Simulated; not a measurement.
# The vacancy V_Ga in GaP (F-43m) at charge −3

Wanted: the geometry of V_Ga at charge −3 in GaP (F-43m), and the states that it brings. We take a cell of 54 host atoms with 1 Ga taken out.

Program: an electronic-structure code. Level of theory: plane-wave PAW DFT, r2SCAN and HSE06; relaxation and single points of a defect supercell at fixed charge in a uniform background. Results are calculated unless marked as measured.

**1. Starting point**

The cell holds 53 atoms: 26 Ga and 27 P. Its edges and angles: a = 11.565 Å, b = 11.565 Å, c = 11.565 Å, α = 60.0°, β = 60.0°, γ = 60.0°. It derives from GaP (space group F-43m). Nearest the centre at fractional (0.667, 0.333, 0.667): P28 at 2.36 Å, P24 at 2.36 Å, P40 at 2.36 Å, P22 at 2.36 Å, Ga41 at 3.85 Å, Ga37 at 3.85 Å, Ga43 at 3.85 Å, Ga5 at 3.85 Å. The cell carries charge −3.

Coordinates:

```xyz
53
Lattice="0.0000 8.1774 8.1774 8.1774 0.0000 8.1774 8.1774 8.1774 0.0000" Properties=species:S:1:pos:R:3 pbc="T T T"
Ga    0.0000    0.0000    0.0000
P     4.0887    4.0887    4.0887
Ga    2.7258    2.7258    0.0000
P     6.8145    6.8145    4.0887
Ga    5.4517    5.4517    0.0000
P     9.5404    9.5404    4.0887
Ga    2.7258    0.0000    2.7258
P     6.8145    4.0887    6.8145
Ga    5.4516    2.7258    2.7258
P     9.5403    6.8145    6.8145
Ga    8.1774    5.4517    2.7258
P    12.2662    9.5404    6.8145
Ga    5.4517    0.0000    5.4517
P     9.5404    4.0887    9.5404
Ga    8.1774    2.7258    5.4517
P    12.2662    6.8145    9.5404
Ga   10.9033    5.4517    5.4517
P    14.9920    9.5404    9.5404
Ga    0.0000    2.7258    2.7258
P     4.0887    6.8145    6.8145
Ga    2.7258    5.4516    2.7258
P     6.8145    9.5403    6.8145
Ga    5.4517    8.1774    2.7258
P     9.5404   12.2662    6.8145
Ga    2.7258    2.7258    5.4516
P     6.8145    6.8145    9.5403
Ga    5.4516    5.4516    5.4516
P     9.5403    9.5403    9.5403
Ga    8.1774    8.1774    5.4516
P    12.2662   12.2662    9.5403
Ga    5.4517    2.7258    8.1774
P     9.5404    6.8145   12.2662
Ga    8.1774    5.4516    8.1774
P    12.2662    9.5403   12.2662
Ga   10.9033    8.1774    8.1774
P    14.9920   12.2662   12.2662
Ga    0.0000    5.4517    5.4517
P     4.0887    9.5404    9.5404
Ga    2.7258    8.1774    5.4517
P     6.8145   12.2662    9.5404
Ga    5.4517   10.9033    5.4517
P     9.5404   14.9920    9.5404
Ga    2.7258    5.4517    8.1774
P     6.8145    9.5404   12.2662
Ga    5.4516    8.1774    8.1774
P     9.5403   12.2662   12.2662
P    12.2662   14.9920   12.2662
Ga    5.4517    5.4517   10.9033
P     9.5404    9.5404   14.9920
Ga    8.1774    8.1774   10.9033
P    12.2662   12.2662   14.9920
Ga   10.9033   10.9033   10.9033
P    14.9920   14.9920   14.9920
```

The host's dielectric constants go in as inputs: 10.68 for the electrons alone, 12.72 with the ions, computed on the host (DFPT, PBEsol).

The cell's shortest repeat is 11.6 Å.

**2. Geometry, r2SCAN**

Each atom starts 0.05 Å or so off its site in a random direction: a symmetric start keeps its symmetry, and would miss off-centre moves and Jahn–Teller distortions. Forces are taken on a 2×2×2 shifted mesh. The cell holds 3 electrons more than the neutral one, with a uniform background that keeps it neutral on the whole.

The input, qm3.relax/input.yaml:

```yaml
crystal:
  lattice:
    - [0.0, 2.7258125, 2.7258125]
    - [2.7258125, 0.0, 2.7258125]
    - [2.7258125, 2.7258125, 0.0]
  atoms:
    - { symbol: Ga, position: [0.0, 0.0, 0.0] }
    - { symbol: P, position: [0.75, 0.75, 0.75] }
  supercell: [3, 3, 3]
  defects: [{ vacancy: 46 }]
total_charge: -3
basis:
  ecutwfc: 500
  xc_grid: 2
hamiltonian:
  xc: r2scan
  pseudopotentials: { kind: paw, paw: { folder: soft_1 } }
kpoints:
  mp_grid: { grid: [2, 2, 2], shift: [0.5, 0.5, 0.5] }
scf:
  occupations: { method: fixed }
  max_iter: 60
output:
  forces: true
  charged_corrections:
    epsilon: 10.68
    static_epsilon: 12.72
    defect_position: [0.666667, 0.333333, 0.666667]
relax:
  f_tol: 0.02
  max_steps: 60
  random_displacement: { amplitude: 0.05, seed: 2684 }
checkpoint:
  write: "../qm3.relax.run"
  compress: false
  write_wavefunctions: true
  write_every: 100000
```

Launch:

```console
> dft run input.yaml --threads 32 --pin off --max-ram 84787MiB --backend cuda --events-out ev --progress --plain --runs-dir out --max-vram 78GiB
```

Numbers of over 12 decimals in the logs are rounded to 6 here.

The program printed:

```text
[... repeated set-up lines and file paths are left out, and long positions are rounded to six places ...]
Engine: dft, aarch64-unknown-linux-gnu
Pseudopotentials: kind: paw
Pseudopotential: Ga, paw, valence charge 13, recommended cutoff 500 eV (meta_gga), soft_1/Ga.paw
Pseudopotential: P, paw, valence charge 5, recommended cutoff 500 eV (meta_gga), soft_1/P.paw
Functional definition: r2SCAN
  parameter k0 = 0.174
  parameter k1 = 0.065
  parameter a1 = 4.9479
  exchange = r2scan_x(k0 = k0, k1 = k1, a1 = a1)
  correlation = r2scan_c
[...]
Crystal: 53 atoms, lattice volume = 1093.658 Å³
Basis set: ecut = 500 eV, 27725 PW (Γ), exchange–correlation on 180×180×180 points (8 copies of the dense FFT grid, shifted against one another)
Bands: 291, of which v1, the nominal top of the filled ones, is band 238 counted from 1 (237 counted from 0)
Symmetry: 1 space group operations
k-points: 4 of 8 (time reversal used)
Non-local potential: Ga, projectors of the file, l = 0: 2, l = 1: 2, l = 2: 3, l = 3: 1
Non-local potential: P, projectors of the file, l = 0: 2, l = 1: 2, l = 2: 1
PAW form: soft (Blöchl's): semilocal exchange-correlation on the pseudo side does not see the compensation charge
PAW frozen core: Ga, regenerated for the run's functional (the file was generated under x = pbe(κ = 0.804, μ = 0.219515), c = pbe(β = 0.066725))
PAW frozen core: P, regenerated for the run's functional (the file was generated under x = pbe(κ = 0.804, μ = 0.219515), c = pbe(β = 0.066725))
PAW one-centre angular grid: Ga, 590 points (default); XC on 160 Gauss nodes
PAW one-centre angular grid: P, 302 points (default); XC on 160 Gauss nodes
Initial density: superposition of atomic densities (chi_scale 0.1, normalization cell, long waves kept (reshape's long-wave potential 0.06 eV rms))
Initial wavefunctions: pseudopotential atomic-orbital guess
[...]
Functional: x = r2scan, c = r2scan; τ floored in thin density (d = 2e-4 eV/Å³)
SCF iter   1: F=—  HF=-119045.782011 eV  |Δ(HF+E_count)|=         —  Δρ=4.17e-2  dr2=2.20e1  dr2_τ=5.37e-1  Hψ=3743
preconditioner: auto → Resta (q_TF=auto, 2.375 Å⁻¹)  ε∞=4.1  [insulator: Δε(μ)=1.849 eV  Ē_g=13.853 eV  n_scr=258 (ndim 8)  ℏωp=24.5 eV  f_vac=0.000  ε∞_Penn≈4.1]
SCF iter   2: F=—  HF=-119044.868477 eV  |Δ(HF+E_count)|=   9.14e-1  Δρ=2.63e-2  dr2=5.82e0  dr2_τ=3.74e-2  Hψ=2258
[...]
SCF iter   9: F=-119046.060742 eV  HF=-119046.060741 eV  |Δ(HF+E_count)|=   5.76e-6  Δρ=1.05e-5  dr2=1.04e-6  dr2_τ=1.52e-8  Hψ=4036
SCF 1 converged in 9 iterations: F = -119046.060742 eV  dr2 = 1.04e-6
  greatest PAW one-centre occupation: 0.993 electrons in one spin orbital (limit 2), on the Ga atom at site 36 (counted from 0), in its partial waves of l = 2
relax step   1: F+E_penalty+E_count = -119046.06074160 eV  Δ(F+E_penalty+E_count) = +0.000e0 eV  max|allowed force component| = 1.583e0 eV/Å  Δτ_max = 0.0000 Å  (9 SCF iters, dr2 threshold 1.00e-5 eV, accepted)
[... the SCF cycles and remarks between the steps are left out from here to the last step ...]
relax step   2: F+E_penalty+E_count = -119047.62067789 eV  Δ(F+E_penalty+E_count) = -1.560e0 eV  max|allowed force component| = 4.111e-1 eV/Å  Δτ_max = 0.1934 Å  (6 SCF iters, dr2 threshold 1.00e-4 eV, accepted)
relax step   3: F+E_penalty+E_count = -119047.75889874 eV  Δ(F+E_penalty+E_count) = -1.382e-1 eV  max|allowed force component| = 2.320e-2 eV/Å  Δτ_max = 0.0502 Å  (6 SCF iters, dr2 threshold 1.06e-5 eV, accepted)
[...]
SCF iter   1: F=—  HF=-119047.757231 eV  |Δ(HF+E_count)|=         —  Δρ=1.73e-4  dr2=1.88e-4  dr2_τ=3.08e-4  Hψ=2470
[...]
SCF iter   5: F=-119047.759265 eV  HF=-119047.759265 eV  |Δ(HF+E_count)|=   1.70e-7  Δρ=2.95e-6  dr2=7.73e-8  dr2_τ=1.12e-9  Hψ=4358
SCF 4 converged in 5 iterations: F = -119047.759265 eV  dr2 = 7.73e-8
relax step   4: F+E_penalty+E_count = -119047.75926462 eV  Δ(F+E_penalty+E_count) = -3.659e-4 eV  max|allowed force component| = 4.804e-3 eV/Å  Δτ_max = 0.0049 Å  (5 SCF iters, accepted)
[...]
NSCF: frozen V_eff on 4 k-points
the band table was solved once a step of the walk had ended and its energy, with any forces and stress, was formed, with the checks that follow a solve (6136 applications of the Hamiltonian). They found nothing against the state; [...]
[...]
iter 1 solved again at ethr=1.58e-11 eV; its pass at ethr=3.10e-3 eV (dr2=7.53e-8 eV) is discarded
SCF iter   1: F=—  HF=-119047.759265 eV  |Δ(HF+E_count)|=         —  Δρ=2.95e-6  dr2=7.73e-8  dr2_τ=1.12e-9  Hψ=4188
[...]
SCF iter   2: F=-119047.759265 eV  HF=-119047.759265 eV  |Δ(HF+E_count)|=  1.60e-10  Δρ=1.58e-6  dr2=2.70e-8  dr2_τ=3.53e-10  Hψ=3966
SCF 5 converged in 2 iterations: F = -119047.759265 eV  dr2 = 2.70e-8
[...]
NSCF: frozen V_eff on 4 k-points
the band table was solved once a step of the walk had ended and its energy, with any forces and stress, was formed, with the checks that follow a solve (4262 applications of the Hamiltonian). They found nothing against the state; [...]
SCF converged after 2 iterations
Free energy (F): -119047.759265 eV
Harris-Foulkes:  -119047.759265 eV  (|F-HF|=1.51e-8)
Internal energy: -119047.759265 eV  (E = F + TS)
E sigma→0 (E₀):  -119047.759265 eV
Fermi energy:    7.035889 eV
--- Per-component energies (eV) ---
  E_band       = -1852.951268
  E_kinetic    = 4773.433251
  E_local      = -44550.608799  (includes V_loc(G=0)·N_el)
  E_nonlocal   = -1500.171190
  E_hartree    = 26880.599490
  E_xc         = -3359.515230
  E_vxc        = -3298.951445  (∫ρ·V_xc dr)
  E_paw        = -67463.341530  (= ΣΔE_a)
  E_vpaw       = -11196.202846  (= ΣTr[D̂ρ^β])
  E_aug_tail   = 0.000833  (compensation charges beyond the density's cutoff)
  E_vtau       = 158.353718  (kinetic-family band-sum trace: ∫τ·v_τ [+ j·A + Jᵃ·Aᵃ] dr)
  E_ewald      = -33808.723652
  E_core_change = -19.432439  (= ΣΔE_core)
  E_smearing   = -0.000000  (= −TS)
  E_closure    = -0.000000  (closes the sum)
  E_deformation_potential = -39.554485  (in the stress; not in F)
  Σ components = -119047.759265   (vs F -119047.759265, Δ=0.00e0)
--- Forces (eV/Å), atoms counted from 1 ---
  atom   1  Ga     0.00081761    -0.00006919     0.00052240
  atom   2  P     -0.00047137     0.00088370     0.00117164
  [... 2 atoms left out ...]
  atom   5  Ga    -0.00181277     0.00129858    -0.00261829
  [... 1 atom left out ...]
  [... 47 more lines of this table ...]
  max |Σ_I F_I| component: 3.09e-4 eV/Å
--- Charged-cell corrections in eV (Makov–Payne, q = -3.000 e, ε = 12.720) ---
  F (periodic)     = -119047.759265  (uncorrected; the corrections below are reported, never added to it)
  E_corr1          = +1.428092  (monopole, q²α_M/2εL)
  F Makov-Payne    = -119046.331172  (F + E_corr1; no measured alignment; for a localised charge, not one spread in a band: unchecked)
  no potential alignment in this run, which stands beside a crystal: run the host's input off dft write-host-input, and read the two finished runs by dft place-levels (neither reads a slab, a wire or a sheet, whose cell leaves a vacuum)
--- Band table (eV) ---
  k-point 0: bands = ["-8.6212", "-8.6196", "-8.6195", "-8.5992", "-8.5935", "-8.5635", "-8.5634", "-8.5608", "-8.5606", "-8.5599", [... rest cut ...]
  k-point 1: bands = ["-8.6226", "-8.6199", "-8.6196", "-8.5973", "-8.5955", "-8.5640", "-8.5637", "-8.5621", "-8.5607", "-8.5597", [... rest cut ...]
--- Relaxed structure (4 steps of the walk, 4 accepted, 0 SCFs on fresh bases) ---
  F+E_penalty+E_count = -119047.75926462 eV   max|allowed force component| = 4.804e-3 eV/Å
  atoms:
    - { symbol: Ga, position: [-0.001518, 0.002327, -0.001092] }
    - { symbol: P, position: [0.248737, 0.252107, 0.249231] }
    [... 2 atoms left out ...]
    - { symbol: Ga, position: [-0.002161, 0.012985, 0.661902] }
    [... 1 atom left out ...]
  [... 47 more lines of this table ...]
```

Run time: 8.7 s. Hardware: 1 × NVIDIA GB200 with 32 threads of Arm Neoverse V2, shared host; peak memory 2.9 GiB.

Step by step:

```csv
step,energy less that of the first step (eV),largest force component (eV/Å)
1,0.0000,1.5825
2,-1.5599,0.4111
3,-1.6982,0.0232
4,-1.6985,0.0048
```

The atoms that moved most (Å, from the sites as typed, ahead of the random displacement, the mean shift of all atoms taken out):

```csv
atom,dx,dy,dz,length
P22,0.123,0.123,0.123,0.213
P28,-0.117,0.112,-0.116,0.200
P24,-0.116,-0.116,0.111,0.199
P40,0.111,-0.116,-0.117,0.198
Ga29,-0.082,0.062,0.062,0.120
Ga11,-0.083,-0.061,-0.061,0.120
Ga41,0.062,-0.080,0.063,0.120
Ga52,-0.059,-0.084,-0.061,0.119
```

The largest force component ends at 0.0048 eV/Å, within the tolerance of 0.02 eV/Å. The energy fell by 1.70 eV, counted from the randomly displaced start.

Neighbours of the ideal centre at the end:

```csv
atom,distance (Å)
P22,2.137
P40,2.161
P24,2.165
P28,2.171
Ga41,3.755
Ga45,3.759
Ga29,3.763
Ga5,3.768
Ga37,3.769
Ga9,3.771
Ga11,3.775
Ga25,3.776
Ga50,3.779
Ga35,3.779
Ga43,3.779
Ga52,3.784
```

[end of part 1 of 2]

[Logs are printed without paths, hosts, clocks, repeated set-up lines and the standing remarks that a program may print on its own settings, such as how far it seeks lower states.]

[Hosts, paths, dates, database ids (printed as entryN), source tags and the programs' standing remarks are cut or masked in the printed files.]

[A defect's name tells the site on which it was built; relaxed atoms can leave that site.]

[For some hosts the program warned that the k-mesh of the response run may be too coarse for force constants and the static dielectric constant; such warnings are not shown here.]
